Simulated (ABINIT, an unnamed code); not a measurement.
# A GW chain in ABINIT: Sr3AsN (Pm-3m), part 2 of 3

Aim: the G0W0 gap of Sr3AsN (Pm-3m) on PBEsol, step by step.

ABINIT 10.8.3; PBEsol and many-body steps on it, plane waves. Known limits of the many-body steps: not at the basis limit; screening runs away on this mesh; no spin-orbit coupling; coarse k mesh.

So far. Step 2 (Ground state): The gap is direct, at Γ.

## (3) Bands along the symmetry lines

Level of this step: DFT, PBEsol, plane waves, norm-conserving pseudopotentials (ABINIT).

The cheap functional maps the bands first; the places of the edges decide which points the dearer methods must see.

The input, run.abi:

```
acell 3*1.0 Angstrom
rprim 
  5.095669390000 0.000000000000 0.000000000000
  0.000000000000 5.095669390000 0.000000000000
  0.000000000000 0.000000000000 5.095669390000
ntypat 3
znucl 38 33 7
natom 5
typat 1 1 1 2 3
xred 
  0.000000000000 0.500000000000 0.500000000000
  0.500000000000 0.000000000000 0.500000000000
  0.500000000000 0.500000000000 0.000000000000
  0.000000000000 0.000000000000 0.000000000000
  0.500000000000 0.500000000000 0.500000000000
pp_dirpath "pseudos"
pseudos "Sr.upf, As.upf, N.upf"
ecut 44
iscf -2
irdden 1
kptopt 0
nkpt 50
kpt 
  0.00000000 0.00000000 0.00000000
  0.00000000 0.06250000 0.00000000
  0.00000000 0.12500000 0.00000000
  0.00000000 0.18750000 0.00000000
  0.00000000 0.25000000 0.00000000
  0.00000000 0.31250000 0.00000000
  0.00000000 0.37500000 0.00000000
  0.00000000 0.43750000 0.00000000
  0.00000000 0.50000000 0.00000000
  0.06250000 0.50000000 0.00000000
  0.12500000 0.50000000 0.00000000
  0.18750000 0.50000000 0.00000000
  0.25000000 0.50000000 0.00000000
  0.31250000 0.50000000 0.00000000
  0.37500000 0.50000000 0.00000000
  0.43750000 0.50000000 0.00000000
  0.50000000 0.50000000 0.00000000
  0.43750000 0.43750000 0.00000000
  0.37500000 0.37500000 0.00000000
  0.31250000 0.31250000 0.00000000
  0.25000000 0.25000000 0.00000000
  0.18750000 0.18750000 0.00000000
  0.12500000 0.12500000 0.00000000
  0.06250000 0.06250000 0.00000000
  0.00000000 0.00000000 0.00000000
  0.06250000 0.06250000 0.06250000
  0.12500000 0.12500000 0.12500000
  0.18750000 0.18750000 0.18750000
  0.25000000 0.25000000 0.25000000
  0.31250000 0.31250000 0.31250000
  0.37500000 0.37500000 0.37500000
  0.43750000 0.43750000 0.43750000
  0.50000000 0.50000000 0.50000000
  0.43750000 0.50000000 0.43750000
  0.37500000 0.50000000 0.37500000
  0.31250000 0.50000000 0.31250000
  0.25000000 0.50000000 0.25000000
  0.18750000 0.50000000 0.18750000
  0.12500000 0.50000000 0.12500000
  0.06250000 0.50000000 0.06250000
  0.00000000 0.50000000 0.00000000
  0.50000000 0.50000000 0.50000000
  0.50000000 0.50000000 0.43750000
  0.50000000 0.50000000 0.37500000
  0.50000000 0.50000000 0.31250000
  0.50000000 0.50000000 0.25000000
  0.50000000 0.50000000 0.18750000
  0.50000000 0.50000000 0.12500000
  0.50000000 0.50000000 0.06250000
  0.50000000 0.50000000 0.00000000
istwfk *1
nband 36
nbdbuf 2
tolwfr 1e-08
nstep 40
prtwf 0
prtvol 0
indata_prefix "in"
outdata_prefix "out"
tmpdata_prefix "tmp"
```

The run is started by

```console
OMP_NUM_THREADS=1 mpirun -n 4 abinit run.abi > log
```

Numbers of over 12 decimals in the logs are rounded to 6 here.

What it wrote:

```text
.Version 10.8.3 of ABINIT. v10.8.2 released Aug 2026.

 Symmetries : space group Pm -3 m (#221); Bravais cP (primitive cubic)
[... echo of the input left out ...]
== DATASET  1 ==================================================================
-   mpi_nproc: 4, omp_nthreads: 1 (-1 if OMP is not activated)

--- !DatasetInfo
iteration_state: {dtset: 1, }
dimensions: {natom: 5, nkpt: 50, mband: 36, nsppol: 1, nspinor: 1, nspden: 1, mpw: 12533, }
cutoff_energies: {ecut:  44.0, pawecutdg:  -1.0, }
electrons: {nelect:   5.80000000E+01, charge:   0.00000000E+00, occopt:   1.00000000E+00, tsmear:   1.00000000E-02, }

 Real(R)+Recip(G) space primitive vectors, cartesian coordinates (Bohr,Bohr^-1):
 R(1)=  9.6294196  0.0000000  0.0000000  G(1)=  0.1038484  0.0000000  0.0000000
 R(2)=  0.0000000  9.6294196  0.0000000  G(2)=  0.0000000  0.1038484  0.0000000
 R(3)=  0.0000000  0.0000000  9.6294196  G(3)=  0.0000000  0.0000000  0.1038484
 Unit cell volume ucvol=  8.9289488E+02 bohr^3
 Angles (23,13,12)=  9.00000000E+01  9.00000000E+01  9.00000000E+01 degrees

 getcut: wavevector=  0.0000  0.0000  0.0000  ngfft=  60  60  60
         ecut(hartree)=     44.000   => boxcut(ratio)=   2.08670

--- Pseudopotential description ------------------------------------------------
- Sr Generated using ONCVPSP code by D. R. Hamann
- 38.00000  10.00000  180301                  znucl, zion, pspdat
12 -116133 2 -1 1834                          pspcod,pspxc,lmax,lloc,mmax
     nproj     2     2     2
  pspatm : epsatm=   12.48409843
         --- l  ekb(1:nproj) -->
             0    9.951598    0.911603
             1    7.490528    1.680892
             2    3.909932    0.853123
 pspatm: atomic psp has been read  and splines computed

- As Generated using ONCVPSP code by D. R. Hamann
- 33.00000  23.00000  180301                  znucl, zion, pspdat
12 -116133 2 -1 1342                          pspcod,pspxc,lmax,lloc,mmax
     nproj     2     2     2
  pspatm : epsatm=   24.49033745
         --- l  ekb(1:nproj) -->
[...]
pspatm: atomic psp has been read  and splines computed

- N Generated using ONCVPSP code by D. R. Hamann
-  7.00000   5.00000  180301                  znucl, zion, pspdat
12 -116133 1 -1 1058                          pspcod,pspxc,lmax,lloc,mmax
     nproj     2     2     0
  pspatm : epsatm=    5.26508482
         --- l  ekb(1:nproj) -->
[...]
pspatm: atomic psp has been read  and splines computed

--------------------------------------------------------------------------------

================================================================================
 prteigrs : about to open file out_EIG
 Non-SCF case, kpt    1 (  0.00000  0.00000  0.00000), residuals and eigenvalues=
  2.64E-09  1.64E-09  2.67E-09  8.71E-09  7.58E-09  5.61E-09  5.77E-09  3.41E-09
  7.21E-09  7.96E-09  5.07E-09  9.98E-09  2.44E-09  5.12E-09  7.45E-09  3.14E-09
[...]
8.34E-09  9.27E-09  5.40E-09  1.01E-03
[...]
Non-SCF case, kpt   49 (  0.50000  0.50000  0.06250), residuals and eigenvalues=
[...]
Non-SCF case, kpt   50 (  0.50000  0.50000  0.00000), residuals and eigenvalues=
[...]
1.4074E-01  1.8116E-01  1.8116E-01  1.8276E-01  2.0603E-01  3.2867E-01
  3.5095E-01  3.5095E-01  3.5577E-01  3.5577E-01  3.6127E-01  3.8807E-01

--- !ResultsGS
iteration_state: {dtset: 1, }
comment   : Summary of ground state results
lattice_vectors:
- [  9.6294196,   0.0000000,   0.0000000, ]
- [  0.0000000,   9.6294196,   0.0000000, ]
- [  0.0000000,   0.0000000,   9.6294196, ]
lattice_lengths: [   9.62942,    9.62942,    9.62942, ]
lattice_angles: [ 90.000,  90.000,  90.000, ] # degrees, (23, 13, 12)
lattice_volume:   8.9289488E+02
convergence: {deltae:  0.000E+00, res2:  0.000E+00, residm:  9.976E-09, diffor:  0.000E+00, }
etotal    :  -4.18180219E+02
entropy   :   0.00000000E+00
fermie    :   2.37106710E-01
cartesian_stress_tensor: null
pressure_GPa: null
xred      :
- [  0.0000E+00,   5.0000E-01,   5.0000E-01, Sr]
- [  5.0000E-01,   0.0000E+00,   5.0000E-01, Sr]
- [  5.0000E-01,   5.0000E-01,   0.0000E+00, Sr]
- [  0.0000E+00,   0.0000E+00,   0.0000E+00, As]
- [  5.0000E-01,   5.0000E-01,   5.0000E-01,  N]
cartesian_forces: null
force_length_stats: {min: null, max: null, mean: null, }

 Integrated electronic density in atomic spheres:
 ------------------------------------------------
 Atom  Sphere_radius  Integrated_density
[...]
================================================================================

 ----iterations are completed or convergence reached----

 Mean square residual over all n,k,spin=   54.103E-10; max=  99.762E-10
 reduced coordinates (array xred) for    5 atoms
[...]
0.000000000000      0.000000000000      0.000000000000
       0.500000000000      0.500000000000      0.500000000000

 cartesian coordinates (angstrom) at end:
[...]
length scales=  1.889726125908  1.889726125908  1.889726125908 bohr
              =  1.000000000000  1.000000000000  1.000000000000 angstroms
 prteigrs : about to open file out_EIG
 Eigenvalues (hartree) for nkpt=  50  k points:
 kpt#   1, nband= 36, wtk=  1.00000, kpt=  0.0000  0.0000  0.0000 (reduced coord)
[...]
kpt#   2, nband= 36, wtk=  1.00000, kpt=  0.0000  0.0625  0.0000 (reduced coord)
[...]
kpt#   3, nband= 36, wtk=  1.00000, kpt=  0.0000  0.1250  0.0000 (reduced coord)
[...]
kpt#  49, nband= 36, wtk=  1.00000, kpt=  0.5000  0.5000  0.0625 (reduced coord)
[...]
0.35624    0.35624    0.36071    0.38874
 kpt#  50, nband= 36, wtk=  1.00000, kpt=  0.5000  0.5000  0.0000 (reduced coord)
[...]
-0.38720   -0.38720   -0.37973   -0.37680   -0.36608   -0.16011   -0.10444    0.14074
   0.14074    0.18116    0.18116    0.18276    0.20603    0.32867    0.35095    0.35095
   0.35577    0.35577    0.36127    0.38807

== END DATASET(S) ==============================================================
================================================================================

 -outvars: echo values of variables after computation  --------
            nband          36
             nkpt          50
          spgroup         221
 [... the other variables as echoed above ...]

 Calculation completed.
```

Numbers from this step:

| Property | Result |
| --- | --- |
| gap | 0.4030 eV |
| k of the valence top | 0, 0, 0 |
| k of the conduction bottom | 0, 0, 0 |
| least direct gap | 0.4030 eV |

The gap is 0.403 eV, as in the run before at this level.

Electronic bands along the path, in eV, zero at the top of the highest filled band:

```
    point  band 26  band 27  band 28  band 29  band 30  band 31  band 32  band 33
        Γ    -0.89     0.00     0.00     0.00     0.40     0.45     0.45     1.40
  halfway    -1.06    -1.06    -0.36    -0.36     0.95     0.98     1.63     2.28
        X    -1.23    -1.23    -0.54    -0.54     1.74     1.78     2.00     3.07
  halfway    -1.38    -1.36    -1.22    -0.71     2.20     2.51     2.68     3.07
        M    -1.52    -1.52    -1.48    -0.85     2.49     3.10     3.10     3.23
  halfway    -1.21    -1.19    -0.91    -0.57     1.42     1.95     2.09     2.27
        Γ    -0.89     0.00     0.00     0.00     0.40     0.45     0.45     1.40
  halfway    -1.78    -1.19    -1.12    -1.12     2.01     2.01     2.15     3.16
        R    -2.49    -1.43    -1.43    -1.43     2.11     2.11     2.11     2.78
  halfway    -1.58    -1.48    -1.36    -1.28     2.50     2.59     2.71     2.94
        X    -1.23    -1.23    -0.54    -0.54     1.74     1.78     2.00     3.07
jump to R    -2.49    -1.43    -1.43    -1.43     2.11     2.11     2.11     2.78
  halfway    -1.74    -1.52    -1.52    -1.46     2.36     2.64     2.64     3.09
        M    -1.52    -1.52    -1.48    -0.85     2.49     3.10     3.10     3.23
```

## (4) Empty states on the mesh, 2×2×2 mesh, 267 bands

The sums over transitions need many empty states on a uniform mesh; this step solves for them.

The input, run.abi:

```
acell 3*1.0 Angstrom
rprim 
  5.095669390000 0.000000000000 0.000000000000
  0.000000000000 5.095669390000 0.000000000000
  0.000000000000 0.000000000000 5.095669390000
ntypat 3
znucl 38 33 7
natom 5
typat 1 1 1 2 3
xred 
  0.000000000000 0.500000000000 0.500000000000
  0.500000000000 0.000000000000 0.500000000000
  0.500000000000 0.500000000000 0.000000000000
  0.000000000000 0.000000000000 0.000000000000
  0.500000000000 0.500000000000 0.500000000000
pp_dirpath "pseudos"
pseudos "Sr.upf, As.upf, N.upf"
ecut 44
ngkpt 2 2 2
nshiftk 1
shiftk 0 0 0
kptopt 1
chksymbreak 0
iscf -2
irdden 1
istwfk *1
nband 267
nbdbuf 24
tolwfr 1e-09
nstep 60
prtvol 0
indata_prefix "in"
outdata_prefix "out"
tmpdata_prefix "tmp"
```

What it wrote:

```text
.Version 10.8.3 of ABINIT. v10.8.2 released Aug 2026.

 Symmetries : space group Pm -3 m (#221); Bravais cP (primitive cubic)
[... echo of the input left out ...]
== DATASET  1 ==================================================================
-   mpi_nproc: 4, omp_nthreads: 1 (-1 if OMP is not activated)

--- !DatasetInfo
iteration_state: {dtset: 1, }
dimensions: {natom: 5, nkpt: 4, mband: 267, nsppol: 1, nspinor: 1, nspden: 1, mpw: 12533, }
cutoff_energies: {ecut:  44.0, pawecutdg:  -1.0, }
electrons: {nelect:   5.80000000E+01, charge:   0.00000000E+00, occopt:   1.00000000E+00, tsmear:   1.00000000E-02, }

 Real(R)+Recip(G) space primitive vectors, cartesian coordinates (Bohr,Bohr^-1):
 R(1)=  9.6294196  0.0000000  0.0000000  G(1)=  0.1038484  0.0000000  0.0000000
 R(2)=  0.0000000  9.6294196  0.0000000  G(2)=  0.0000000  0.1038484  0.0000000
 R(3)=  0.0000000  0.0000000  9.6294196  G(3)=  0.0000000  0.0000000  0.1038484
 Unit cell volume ucvol=  8.9289488E+02 bohr^3
 Angles (23,13,12)=  9.00000000E+01  9.00000000E+01  9.00000000E+01 degrees

 getcut: wavevector=  0.0000  0.0000  0.0000  ngfft=  60  60  60
         ecut(hartree)=     44.000   => boxcut(ratio)=   2.08670

--- Pseudopotential description ------------------------------------------------
- Sr Generated using ONCVPSP code by D. R. Hamann
- 38.00000  10.00000  180301                  znucl, zion, pspdat
12 -116133 2 -1 1834                          pspcod,pspxc,lmax,lloc,mmax
     nproj     2     2     2
  pspatm : epsatm=   12.48409843
         --- l  ekb(1:nproj) -->
             0    9.951598    0.911603
             1    7.490528    1.680892
             2    3.909932    0.853123
 pspatm: atomic psp has been read  and splines computed

- As Generated using ONCVPSP code by D. R. Hamann
- 33.00000  23.00000  180301                  znucl, zion, pspdat
12 -116133 2 -1 1342                          pspcod,pspxc,lmax,lloc,mmax
     nproj     2     2     2
  pspatm : epsatm=   24.49033745
         --- l  ekb(1:nproj) -->
[...]
pspatm: atomic psp has been read  and splines computed

- N Generated using ONCVPSP code by D. R. Hamann
-  7.00000   5.00000  180301                  znucl, zion, pspdat
12 -116133 1 -1 1058                          pspcod,pspxc,lmax,lloc,mmax
     nproj     2     2     0
  pspatm : epsatm=    5.26508482
         --- l  ekb(1:nproj) -->
[...]
pspatm: atomic psp has been read  and splines computed

--------------------------------------------------------------------------------

================================================================================
 prteigrs : about to open file out_EIG
 Non-SCF case, kpt    1 (  0.00000  0.00000  0.00000), residuals and eigenvalues=
  7.47E-10  1.63E-10  2.04E-10  1.46E-10  2.69E-10  3.33E-10  6.58E-10  9.05E-11
  5.93E-11  9.46E-11  4.60E-11  5.94E-11  2.08E-10  3.15E-10  4.06E-10  2.13E-10
  4.49E-10  5.77E-10  3.47E-10  4.31E-10  5.30E-10  9.83E-10  2.36E-10  1.80E-10
[...]
-6.5207E+00 -4.4449E+00 -4.4449E+00 -4.4449E+00 -1.0446E+00 -1.0397E+00
 -1.0397E+00 -1.0322E+00 -1.0322E+00 -1.0322E+00 -1.0321E+00 -1.0321E+00
 -3.9801E-01 -3.9801E-01 -3.9801E-01 -3.8475E-01 -3.8475E-01 -3.8475E-01
[...]
2.8311E+00  2.8677E+00  2.8677E+00  2.8677E+00  2.8746E+00  2.8807E+00
  2.8807E+00  2.8807E+00  2.8956E+00  2.8956E+00  2.9191E+00  2.9191E+00
[...]
prteigrs : prtvol=0 or 1, do not print more k-points.

--- !ResultsGS
iteration_state: {dtset: 1, }
comment   : Summary of ground state results
lattice_vectors:
- [  9.6294196,   0.0000000,   0.0000000, ]
- [  0.0000000,   9.6294196,   0.0000000, ]
- [  0.0000000,   0.0000000,   9.6294196, ]
lattice_lengths: [   9.62942,    9.62942,    9.62942, ]
lattice_angles: [ 90.000,  90.000,  90.000, ] # degrees, (23, 13, 12)
lattice_volume:   8.9289488E+02
convergence: {deltae:  0.000E+00, res2:  0.000E+00, residm:  9.883E-10, diffor:  0.000E+00, }
etotal    :  -4.18180219E+02
entropy   :   0.00000000E+00
fermie    :   2.37106710E-01
cartesian_stress_tensor: null
pressure_GPa: null
xred      :
- [  0.0000E+00,   5.0000E-01,   5.0000E-01, Sr]
- [  5.0000E-01,   0.0000E+00,   5.0000E-01, Sr]
- [  5.0000E-01,   5.0000E-01,   0.0000E+00, Sr]
- [  0.0000E+00,   0.0000E+00,   0.0000E+00, As]
- [  5.0000E-01,   5.0000E-01,   5.0000E-01,  N]
cartesian_forces: null
force_length_stats: {min: null, max: null, mean: null, }

 Integrated electronic density in atomic spheres:
 ------------------------------------------------
 Atom  Sphere_radius  Integrated_density
[...]
================================================================================

 ----iterations are completed or convergence reached----

 Mean square residual over all n,k,spin=   33.827E-11; max=  98.830E-11
 reduced coordinates (array xred) for    5 atoms
[...]
0.500000000000      0.500000000000      0.500000000000

 cartesian coordinates (angstrom) at end:
    1      0.000000     2.547835     2.547835
    2      2.547835     0.000000     2.547835
    3      2.547835     2.547835     0.000000
    4      0.000000     0.000000     0.000000
    5      2.547835     2.547835     2.547835
 length scales=  1.889726125908  1.889726125908  1.889726125908 bohr
              =  1.000000000000  1.000000000000  1.000000000000 angstroms
 prteigrs : about to open file out_EIG
 Eigenvalues (hartree) for nkpt=   4  k points:
 kpt#   1, nband=267, wtk=  0.12500, kpt=  0.0000  0.0000  0.0000 (reduced coord)
[...]
2.82459    2.82459    2.83108    2.83108    2.83108    2.86775    2.86775    2.86775
   2.87459    2.88066    2.88066    2.88066    2.89557    2.89557    2.91915    2.91915
   2.97184    3.03850    3.09040
 prteigrs : prtvol=0 or 1, do not print more k-points.

== END DATASET(S) ==============================================================
================================================================================

 -outvars: echo values of variables after computation  --------
            nband         267
             nkpt           4
          spgroup         221
 [... the other variables as echoed above ...]

 Calculation completed.
```

Numbers from this step:

* gap: 0.4030 eV
* k of the valence top: 0, 0, 0
* k of the conduction bottom: 0, 0, 0
* least direct gap: 0.4030 eV
* k points computed: 4
* lowest point of the top converged band, above the valence top: 69.5428 eV

On this mesh the gap is 0.403 eV.

## (5) Screening, 2×2×2 mesh, 243 bands, screening to 176.9 eV

The RPA dielectric matrix is built and inverted for each q.

This step: RPA screening on PBEsol, plane waves, norm-conserving pseudopotentials.

run.abi: that of step 4 with these lines changed.

```diff
@@ -23,10 +23,11 @@
 chksymbreak 0
-iscf -2
-irdden 1
 istwfk *1
-nband 267
-nbdbuf 24
-tolwfr 1e-09
-nstep 60
-prtvol 0
+occopt 1
+irdwfk 1
+optdriver 3
+nband 243
+ecuteps 6.5
+inclvkb 2
+awtr 1
+symchi 1
 indata_prefix "in"
```

What it wrote:

```text
.Version 10.8.3 of ABINIT. v10.8.2 released Aug 2026.

 Symmetries : space group Pm -3 m (#221); Bravais cP (primitive cubic)
[... echo of the input left out ...]
== DATASET  1 ==================================================================
-   mpi_nproc: 4, omp_nthreads: 1 (-1 if OMP is not activated)

--- !DatasetInfo
iteration_state: {dtset: 1, }
dimensions: {natom: 5, nkpt: 4, mband: 243, nsppol: 1, nspinor: 1, nspden: 1, mpw: 12533, }
cutoff_energies: {ecut:  44.0, pawecutdg:  -1.0, }
electrons: {nelect:   5.80000000E+01, charge:   0.00000000E+00, occopt:   1.00000000E+00, tsmear:   1.00000000E-02, }

 SCREENING: Calculation of the susceptibility and dielectric matrices

 Based on a program developped by R.W. Godby, V. Olevano, G. Onida, and L. Reining.
 Incorporated in ABINIT by V. Olevano, G.-M. Rignanese, and M. Torrent.
.Using double precision arithmetic ; gwpc =  8

[... cell and pseudopotentials left out ...]
--------------------------------------------------------------------------------

 ==== K-mesh for the wavefunctions ====
 Number of points in the irreducible wedge :     4
[... list of points left out ...]
 Together with 48 symmetry operations and time-reversal symmetry
 yields     8 points in the full Brillouin Zone.

 ==== Q-mesh for the screening function ====
 Number of points in the irreducible wedge :     4
[... list of points left out ...]
 Together with 48 symmetry operations and time-reversal symmetry
 yields     8 points in the full Brillouin Zone.

 setmesh: FFT mesh size selected  =    40x   40x   40
          total number of points  =        64000

 vcoul_init : cutoff-mode = AUXILIARY_FUNCTION
 q-points for optical limit:   1
     1)      0.000010    0.000020    0.000030

- screening: taking advantage of time-reversal symmetry
- Maximum band index for partially occupied states nbvw = 29
- Remaining bands to be divided among processors   nbcw = 214
- Number of bands treated by each node ~53

 Number of electrons calculated from density =   58.0000; Expected =   58.0000
 average of density, n =  0.064957
 r_s =    1.5432
 omega_plasma =   24.5850 [eV]

 calculating chi0 at frequencies [eV] :
  1    0.000000E+00    0.000000E+00
  2    0.000000E+00    2.458496E+01

--------------------------------------------------------------------------------
  q-point number  1        q = ( 0.000000, 0.000000, 0.000000) [r.l.u.]
--------------------------------------------------------------------------------
[... chi0 elements left out ...]
 For q-point:  0.000010 0.000020 0.000030
  dielectric constant = 173.5462
  dielectric constant without local fields = 191.5601

  Average fulfillment of the sum rule on Im[epsilon] for q-point    1 :     62.43  [%]
[... wings left out ...]
  q-point number  2        q = ( 0.500000, 0.000000, 0.000000) [r.l.u.]
--------------------------------------------------------------------------------
[... chi0 elements left out ...]
  Average fulfillment of the sum rule on Im[epsilon] for q-point    2 :     65.59  [%]

 [... 2 further q-points ...]
```

Numbers from this step:

```yaml
eps_infinity_with_local_fields_on_this_mesh_along_the_program_s_q_direction: 173.5
the_same_without_local_fields: 191.6
plasma_frequency: 24.59 eV
plane_waves_in_the_screening_matrix: 739
```

Local fields lower ε∞ by 9 %. The value itself is an artefact of the mesh, where one narrow direct gap carries too much weight.

(Part 2 of 3 ends here.)

[Paths, hosts, dates, memory and timing lines, banners, echoed tables and standing remarks are left out of the program output.]

[Logs are printed without paths, hosts, clocks, repeated set-up lines and the standing remarks that a program may print on its own settings, such as how far it seeks lower states.]

[Runs of the session that timed out or met a known fault of the program may be left out.]

[Hosts, paths, dates, database ids (printed as entryN), source tags and the programs' standing remarks are cut or masked in the printed files.]

[G0W0 gaps are taken among the corrected bands and points alone; a level outside them can change the order at an edge.]

[Where the unnamed code stands beside ABINIT at settings called matched, ABINIT's density can come from a denser mesh and the files from another edition; pairs whose starting gaps differed by over 0.03 eV were left out, so agreement reads better than it is.]
